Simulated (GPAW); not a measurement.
## Angle-resolved view of monolayer P, strain -2 %

Wanted: the bands by layer, the work function or ionisation potential, and valence spectra of monolayer P, strain -2 %.

Calculated with GPAW 26.7.0; DFT, PBEsol, PAW datasets of GPAW, plane waves, scalar-relativistic.

### 1. Set-up

The cell holds 4 atoms: 4 P. Cell: a = 4.292 Å, b = 3.250 Å, c = 17.131 Å, α = 90.0°, β = 90.0°, γ = 90.0°. It derives from P. How the cell was made: sheets cut from a layered crystal; 1 sheet; biaxial strain (%): -2. Regions: L1, 2 atoms (2 P); L2, 2 atoms (2 P). Vacuum lies along c.

Structure file:

```xyz
4
Lattice="4.2917 0.0000 0.0000 0.0000 3.2501 0.0000 0.0000 0.0000 17.1308" Properties=species:S:1:pos:R:3
P     1.7996    0.0000    9.6308
P     0.3463    1.6250    9.6308
P     3.9455    1.6250    7.5000
P     2.4921    0.0000    7.5000
```

### 2. Relaxing the atoms

The cut or typed positions aren't at rest, and spectra shift with geometry, so the relaxation comes first.

The input, run.py:

```python
import json
import numpy as np
from ase import Atoms
from ase.parallel import paropen
from gpaw import GPAW, PW, FermiDirac, Mixer, MixerDif, setup_paths
from ase.constraints import FixAtoms
from ase.optimize import BFGS

setup_paths.insert(0, '.')
atoms = Atoms(['P', 'P', 'P', 'P'],
              cell=[[4.291714, 0.0, 0.0], [0.0, 3.250072, 0.0], [0.0, 0.0, 17.130768]],
              scaled_positions=[[0.41932, 0.0, 0.562191], [0.08068, 0.5, 0.562191], [0.91932, 0.5, 0.437809], [0.58068, 0.0, 0.437809]],
              pbc=(True, True, True))
params = dict(mode=PW(420),
              xc='PBEsol',
              kpts={'size': (6, 6, 1), 'gamma': True},
              occupations=FermiDirac(0.02),
              nbands=-8,
              maxiter=200,
              txt='gs.txt',
              mixer=Mixer(0.05, 8, 80))
atoms.calc = calc = GPAW(**params)
opt = BFGS(atoms, trajectory='relax.traj', logfile='relax.log')
done = opt.run(fmax=0.03, steps=45)
atoms.get_potential_energy()
ef = calc.get_fermi_level()
nk, ns = len(calc.get_ibz_k_points()), calc.get_number_of_spins()
out = dict(free=atoms.get_potential_energy(force_consistent=True), ef=ef, nel=calc.get_number_of_electrons(), cell=atoms.cell[:], frac=atoms.get_scaled_positions(wrap=False),
           eig=[[calc.get_eigenvalues(k, s) for k in range(nk)] for s in range(ns)], forces=atoms.get_forces(apply_constraint=False), done=bool(done))
out['v'] = calc.get_electrostatic_potential().mean(axis=(0, 1))
with paropen('out.json', 'w') as f:
    json.dump(out, f, default=lambda a: a.tolist())
```

Launch:

```
gpaw-setup -f PBEsol P > setup.log
OMP_NUM_THREADS=1 mpirun -n 2 gpaw python run.py > run.log
```

Numbers of over 12 decimals in the logs are rounded to 6 here.

Log:

```text
__  _  _
 | _ |_)|_||  |
 |__||  | ||/\| - 26.7.0

units:  Angstrom and eV
cores:  2
OpenMP: True

Versions:

Paths:
        _gpaw.cpython-312-x86_64-linux-gnu.so

Git-hashes:

OMP_NUM_THREADS: 1

Environment variables:
  GPAW_CPUPY:          False
  GPAW_DEBUG:          False
  GPAW_MPI_BACKEND:    cgpaw
  GPAW_MPI_OPTIONS:    None
  GPAW_NO_C_EXTENSION: False
  GPAW_NO_GPU_MPI:     False
  GPAW_TRACE:          False
  GPAW_USE_GPUS:       False

Input parameters:
  mode=PW(ecut=420.0),
  kpts=MonkhorstPack(size=(6, 6, 1), gamma=True),
  maxiter=200,
  mixer=Pulay(name='pulay', nmaxold=8, beta=0.05, weight=80, sigma=0.015, g_ss=None),
  nbands=-8,
  occupations=Occupations(name='fermi-dirac', width=0.02, fixmagmom=False),
  xc=XC(name='PBEsol')

Diagonalizing LCAO Hamiltonian
Converting LCAO to pw mode
   .----------.
  /|          |
 * |          |
 | |          |
 | |          |
 | |          |
 | |          |
 | |          |
 | |          |
 | |          |
 | P          |
 | |  P       |
 | |          |
 | |        P |
 | |   P      |
 | |          |
 | |          |
 | |          |
 | |          |
 | |          |
 | |          |
 | .----------.
 |/          /
 *----------*

Atoms  # Å, Bohr magnetons
|   | symbol |        x |        y |        z |    initial magnetic moments |
|---|--------|----------|----------|----------|-----------------------------|
| 0 |      P | 1.799602 | 0.000000 | 9.630764 | ( 0.0000,  0.0000,  0.0000) |
| 1 |      P | 0.346255 | 1.625036 | 9.630764 | ( 0.0000,  0.0000,  0.0000) |
| 2 |      P | 3.945459 | 1.625036 | 7.500004 | ( 0.0000,  0.0000,  0.0000) |
| 3 |      P | 2.492112 | 0.000000 | 7.500004 | ( 0.0000,  0.0000,  0.0000) |

Unit cell  # Å
| periodic |        x |        y |         z |   lengths |    angles |
|----------|----------|----------|-----------|-----------|-----------|
|      yes | 4.291714 | 0.000000 |  0.000000 |  4.291714 | 90.000000 |
|      yes | 0.000000 | 3.250072 |  0.000000 |  3.250072 | 90.000000 |
|      yes | 0.000000 | 0.000000 | 17.130768 | 17.130768 | 90.000000 |

Number of symmetries: 4
Symmetry operations  # r_c * U_cc + t_c -> r_c
|   | kind |            matrix            |
|---|------|------------------------------|
| 0 |  E   |  1, 0, 0,  0, 1, 0,  0, 0, 1 |
| 1 |  σ   |  1, 0, 0,  0,-1, 0,  0, 0, 1 |
| 2 |  C2  | -1, 0, 0,  0, 1, 0,  0, 0,-1 |
| 3 |  i   | -1, 0, 0,  0,-1, 0,  0, 0,-1 |

BZ-sampling:
  Number of BZ points: 36
  Number of IBZ points: 16

  Monkhorst-Pack size: [6, 6, 1]
  Monkhorst-Pack shift: [0.083333, 0.083333, 0.0]

K-points  # in reciprocal-cell coordinates
|     |                                coordinates |     weight |
|-----|--------------------------------------------|------------|
|   0 | (  0.00000000,   0.00000000,   0.00000000) | 0.02777778 |
|   1 | (  0.00000000,   0.16666667,   0.00000000) | 0.05555556 |
|   2 | (  0.00000000,   0.33333333,   0.00000000) | 0.05555556 |
|   3 | (  0.00000000,   0.50000000,   0.00000000) | 0.02777778 |
|   4 | (  0.16666667,   0.00000000,   0.00000000) | 0.05555556 |
|   5 | (  0.16666667,   0.16666667,   0.00000000) | 0.11111111 |
|   6 | (  0.16666667,   0.33333333,   0.00000000) | 0.11111111 |
|   7 | (  0.16666667,   0.50000000,   0.00000000) | 0.05555556 |
|   8 | (  0.33333333,   0.00000000,   0.00000000) | 0.05555556 |
|   9 | (  0.33333333,   0.16666667,   0.00000000) | 0.11111111 |
| ... |                                            |            |
|  15 | (  0.50000000,   0.50000000,   0.00000000) | 0.02777778 |

Plane wave coefficients: 4722
Cutoff: 420.0 eV

Spin-components: 1 (collinear spins)
Bands:           18
Projectors:      20
Spin-degeneracy: 2
Datatype:        complex128

  Storage: CPU
  Wave functions: 21_385_728 bytes (10_692_864 per core)
  Projectors: 21_385_728 bytes (10_692_864 per core)

Parallelization:
  kpt:    2
  domain: 1
  band:   1

Density:
  Valence electrons: 20.0
  Components: 1
  Grid points: [21 16 81]
  Charge: 0.0  # |e|

Potential:
  Grid points: [21 16 81]

species:
  P:
    name:    Phosphorus
    Z:       15.0
    valence: 5
    core:    10
    charge:  0.0  # [|e|]
    compensation charges:
      type: gauss
      rc: 0.30  # [Å]
      lmax: 2
    cutoffs:
      filter: 1.69  # [Å]
      core: 1.81  # [Å]
    projectors
    | kind |    occ | energy [eV] | rcut [Å] |
    |------|--------|-------------|----------|
    |   3s |  2.000 |     -13.916 |    0.953 |
    |   3p |  3.000 |      -5.479 |    0.953 |
    |    s |        |      13.296 |    0.953 |
    |    p |        |      21.732 |    0.953 |
    |    d |        |       0.000 |    0.953 |

    Using partial waves for P as LCAO basis

Reference energy: -37147.566971  # eV

eigensolver:
  PPCG
  Converge bands: occupied
  niter=2

density mixing:
  Pulay-Mixer
  Linear mixing parameters: 0.05
  Old densities: 8
  Fourier metric: weight=80, sigma=0.015

occupation numbers:
  Fermi-Dirac:
    width: 0.0200  # eV

poisson solver:
  ecut: 3360.0  # eV

xc functional:
  name: PBEsol with 2 nearest neighbor stencil

Initialization done in: 1.917 s

convergence criteria:
- Maximum [total energy] change in last 3 cyles: 0.0005 eV / valence electron
- Maximum integral of absolute [dens]ity change: 0.0001 electrons / valence electron
- Maximum integral of absolute [eigenst]ate change: 4e-08 eV^2 / valence electron
maximum number of iterations: 200

SCF iterations
|iter     |     time |      energy | eigst |  dens |
|---------|----------|-------------|-------|-------|
|iter:   1|          |  -22.759753 | +0.23 |       |
|iter:   2|          |  -22.803593 | -1.33 | -1.00 |
|iter:   3|          |  -22.644719 | -2.25 | -1.03 |
|iter:   4|          |  -22.638073 | -2.79 | -1.43 |
|iter:   5|          |  -22.632496 | -2.96 | -1.73 |
|iter:   6|          |  -22.632481c| -3.75 | -2.08 |
|iter:   7|          |  -22.631163c| -3.84 | -2.25 |
|iter:   8|          |  -22.631183c| -5.11 | -2.80 |
|iter:   9|          |  -22.631159c| -5.18 | -2.78 |
|iter:  10|          |  -22.631070c| -5.02 | -2.94 |
|iter:  11|          |  -22.631068c| -6.32 | -3.59 |
|iter:  12|          |  -22.631068c| -6.86 | -3.81 |
|iter:  13|          |  -22.631068c| -7.62c| -4.50c|

Converged in 13 steps
SCF loop duration: 13.837 s (1.064 s/step)
Energy contributions relative to reference atoms: (reference = -37147.566971)

Energy contributions:
  Kinetic:          29.744854
  Coulomb:         -27.387363
  Zero:             -0.097262
  External:          0.000000
  Xc:              -24.891295
  Entropy:          -0.000003
  Spinorbit:         0.000000
[...]
|iter:  11|          |  -22.646776c| -7.73c| -4.19c|

Converged in 11 steps
SCF loop duration: 13.497 s (1.227 s/step)
Energy contributions relative to reference atoms: (reference = -37147.566971)

Energy contributions:
  Kinetic:          27.855448
  Coulomb:         -25.921062
  Zero:             -0.097147
  External:          0.000000
  Xc:              -24.484014
  Entropy:          -0.000000
  Spinorbit:         0.000000
  ----------------------------
  Free energy:     -22.646776
  Extrapolated:    -22.646776

dipole moment: (0.000055, -17.617608, 0.000218)  # |e|*Ang

Fermi level: -1.089
Eigenvalues  # (at kpt = [0.000, 0.000, 0.000])
| band index |      eig [eV] | occ [0-2] |
|------------|---------------|-----------|
[...]
|        ... |               |           |
[...]
Gap: 0.458 eV
Transition (v -> c):
  (s=0, k=0, n=9, [0.00, 0.00, 0.00]) -> (s=0, k=0, n=10, [0.00, 0.00, 0.00])
No difference between direct/indirect transitions

Forces  # eV/Ang
|        x |       y |        z |
|----------|---------|----------|
|  0.01463 | 0.00000 |  0.04290 |  # P    0
| -0.01459 | 0.00000 |  0.04293 |  # P    1
|  0.01459 | 0.00000 | -0.04293 |  # P    2
| -0.01463 | 0.00000 | -0.04290 |  # P    3

Force computation time: 0.160  # s
   .----------.
  /|          |
 * |          |
[...]
| P          |
 | |  P       |
[...]
| |        P |
 | |   P      |
[...]
| .----------.
 |/          /
 *----------*

Atoms  # Å, Bohr magnetons
|   | symbol |        x |         y |        z |    initial magnetic moments |
|---|--------|----------|-----------|----------|-----------------------------|
| 0 |      P | 1.818297 | -0.000000 | 9.632246 | ( 0.0000,  0.0000,  0.0000) |
| 1 |      P | 0.327561 |  1.625036 | 9.632246 | ( 0.0000,  0.0000,  0.0000) |
| 2 |      P | 3.964153 |  1.625036 | 7.498522 | ( 0.0000,  0.0000,  0.0000) |
| 3 |      P | 2.473417 |  0.000000 | 7.498522 | ( 0.0000,  0.0000,  0.0000) |

Unit cell  # Å
| periodic |        x |        y |         z |   lengths |    angles |
|----------|----------|----------|-----------|-----------|-----------|
|      yes | 4.291714 | 0.000000 |  0.000000 |  4.291714 | 90.000000 |
|      yes | 0.000000 | 3.250072 |  0.000000 |  3.250072 | 90.000000 |
|      yes | 0.000000 | 0.000000 | 17.130768 | 17.130768 | 90.000000 |

Initialization done in: 0.351 s

convergence criteria:
- Maximum [total energy] change in last 3 cyles: 0.0005 eV / valence electron
- Maximum integral of absolute [dens]ity change: 0.0001 electrons / valence electron
- Maximum integral of absolute [eigenst]ate change: 4e-08 eV^2 / valence electron
maximum number of iterations: 200

SCF iterations
|iter     |     time |      energy | eigst |  dens |
|---------|----------|-------------|-------|-------|
|iter:   1|          |  -22.647121c| -4.76 |       |
[...]
|iter:   5|          |  -22.646900c| -6.15 | -3.64 |
|iter:   6|          |  -22.646900c| -7.67c| -3.88 |
|iter:   7|          |  -22.646899c| -7.37 | -3.89 |
|iter:   8|          |  -22.646899c| -7.82c| -4.35c|

Converged in 8 steps
SCF loop duration: 9.425 s (1.178 s/step)
Energy contributions relative to reference atoms: (reference = -37147.566971)

Energy contributions:
  Kinetic:          27.726879
  Coulomb:         -25.827294
  Zero:             -0.096468
  External:          0.000000
  Xc:              -24.450016
  Entropy:          -0.000000
  Spinorbit:         0.000000
  ----------------------------
  Free energy:     -22.646900
  Extrapolated:    -22.646899

dipole moment: (0.000090, -17.617961, 0.000358)  # |e|*Ang

Fermi level: -1.090
Eigenvalues  # (at kpt = [0.000, 0.000, 0.000])
| band index |      eig [eV] | occ [0-2] |
|------------|---------------|-----------|
[...]
|        ... |               |           |
[...]
Gap: 0.456 eV
Transition (v -> c):
  (s=0, k=0, n=9, [0.00, 0.00, 0.00]) -> (s=0, k=0, n=10, [0.00, 0.00, 0.00])
No difference between direct/indirect transitions

Forces  # eV/Ang
|        x |       y |        z |
|----------|---------|----------|
| -0.00190 | 0.00000 |  0.03922 |  # P    0
|  0.00190 | 0.00000 |  0.03921 |  # P    1
| -0.00190 | 0.00000 | -0.03921 |  # P    2
|  0.00190 | 0.00000 | -0.03922 |  # P    3

Force computation time: 0.124  # s
   .----------.
  /|          |
 * |          |
[...]
| |          |
 | P          |
 | |  P       |
 | |          |
 | |        P |
 | |   P      |
 | |          |
 | |          |
 | |          |
 | |          |
 | |          |
 | |          |
 | .----------.
 |/          /
 *----------*

Atoms  # Å, Bohr magnetons
|   | symbol |        x |         y |        z |    initial magnetic moments |
|---|--------|----------|-----------|----------|-----------------------------|
| 0 |      P | 1.819358 | -0.000000 | 9.634394 | ( 0.0000,  0.0000,  0.0000) |
| 1 |      P | 0.326501 |  1.625036 | 9.634395 | ( 0.0000,  0.0000,  0.0000) |
| 2 |      P | 3.965213 |  1.625036 | 7.496373 | ( 0.0000,  0.0000,  0.0000) |
| 3 |      P | 2.472356 |  0.000000 | 7.496374 | ( 0.0000,  0.0000,  0.0000) |

Unit cell  # Å
| periodic |        x |        y |         z |   lengths |    angles |
|----------|----------|----------|-----------|-----------|-----------|
|      yes | 4.291714 | 0.000000 |  0.000000 |  4.291714 | 90.000000 |
|      yes | 0.000000 | 3.250072 |  0.000000 |  3.250072 | 90.000000 |
|      yes | 0.000000 | 0.000000 | 17.130768 | 17.130768 | 90.000000 |

Initialization done in: 0.270 s

convergence criteria:
- Maximum [total energy] change in last 3 cyles: 0.0005 eV / valence electron
- Maximum integral of absolute [dens]ity change: 0.0001 electrons / valence electron
- Maximum integral of absolute [eigenst]ate change: 4e-08 eV^2 / valence electron
maximum number of iterations: 200

SCF iterations
|iter     |     time |      energy | eigst |  dens |
|---------|----------|-------------|-------|-------|
|iter:   1|          |  -22.648024c| -4.11 |       |
|iter:   2|          |  -22.647793c| -5.78 | -2.67 |
|iter:   3|          |  -22.647114c| -4.36 | -2.75 |
|iter:   4|          |  -22.647107c| -6.29 | -3.24 |
|iter:   5|          |  -22.647006c| -5.59 | -3.33 |
|iter:   6|          |  -22.647006c| -6.97 | -3.59 |
|iter:   7|          |  -22.647003c| -6.76 | -3.59 |
|iter:   8|          |  -22.647003c| -7.65c| -4.16c|

Converged in 8 steps
SCF loop duration: 8.096 s (1.012 s/step)
Energy contributions relative to reference atoms: (reference = -37147.566971)

Energy contributions:
  Kinetic:          27.385671
  Coulomb:         -25.566266
  Zero:             -0.095822
  External:          0.000000
  Xc:              -24.370585
  Entropy:          -0.000000
  Spinorbit:         0.000000
  ----------------------------
  Free energy:     -22.647003
  Extrapolated:    -22.647003

dipole moment: (0.000137, -17.618477, 0.000548)  # |e|*Ang

Fermi level: -1.095
Eigenvalues  # (at kpt = [0.000, 0.000, 0.000])
| band index |      eig [eV] | occ [0-2] |
|------------|---------------|-----------|
[...]
|        ... |               |           |
[...]
|         10 |        -0.876 |     0.000 |
|         11 |         0.211 |     0.000 |
|         12 |         1.554 |     0.000 |
|         13 |         2.394 |     0.000 |
|         14 |         2.952 |     0.000 |
|         15 |         3.025 |     0.000 |
|         16 |         4.096 |     0.000 |
|         17 |         4.613 |     0.000 |

Gap: 0.441 eV
Transition (v -> c):
  (s=0, k=0, n=9, [0.00, 0.00, 0.00]) -> (s=0, k=0, n=10, [0.00, 0.00, 0.00])
No difference between direct/indirect transitions

Forces  # eV/Ang
|        x |       y |        z |
|----------|---------|----------|
| -0.01721 | 0.00000 |  0.00799 |  # P    0
|  0.01721 | 0.00000 |  0.00798 |  # P    1
| -0.01721 | 0.00000 | -0.00798 |  # P    2
|  0.01721 | 0.00000 | -0.00799 |  # P    3

Force computation time: 0.130  # s
```

Elapsed: 65 s, on 2 MPI ranks of Intel Xeon at 2.80GHz (Skylake/Cascade Lake), shared host.

The steps of the relaxation:

```
step  energy less that of the first step (eV)  largest force (eV/Å)
   1                                   0.0000                0.4307
   2                                  -0.0088                0.2821
   3                                  -0.0157                0.0453
   4                                  -0.0158                0.0393
   5                                  -0.0159                0.0190
```

The atoms that moved most (Å):

```
atom      dx     dy      dz  length
  P4  -0.020  0.000  -0.004   0.020
  P1   0.020  0.000   0.004   0.020
  P2  -0.020  0.000   0.004   0.020
  P3   0.020  0.000  -0.004   0.020
```

The relaxed structure:

```xyz
4
Lattice="4.2917 0.0000 0.0000 0.0000 3.2501 0.0000 0.0000 0.0000 17.1308" Properties=species:S:1:pos:R:3
P     1.8194    0.0000    9.6344
P     0.3265    1.6250    9.6344
P     3.9652    1.6250    7.4964
P     2.4724    0.0000    7.4964
```

A gap read on the k-mesh alone can miss the band edges.

Numbers from this step:

* free energy: -22.65 eV
* Fermi energy: -1.095 eV
* gap on the k-mesh: 0.4407 eV
* ionisation potential, upper face: 4.792 eV
* upper vacuum level less the lowest empty level (Kohn–Sham affinity): 4.351 eV
* ionisation potential, lower face: 4.792 eV

The relaxation ends 4.0 meV an atom lower, with a reported largest force of 0.019 eV/Å.

[end of part 1 of 3]

[Logs are printed without paths, hosts, clocks, repeated set-up lines and the standing remarks that a program may print on its own settings, such as how far it seeks lower states.]

[Hosts, paths, dates, database ids (printed as entryN), source tags and the programs' standing remarks are cut or masked in the printed files.]

[Maps of the electrostatic potential energy from the unnamed code leave out the sawtooth potential of an applied field or a dipole correction, so their vacuum need not be flat; work functions include it.]
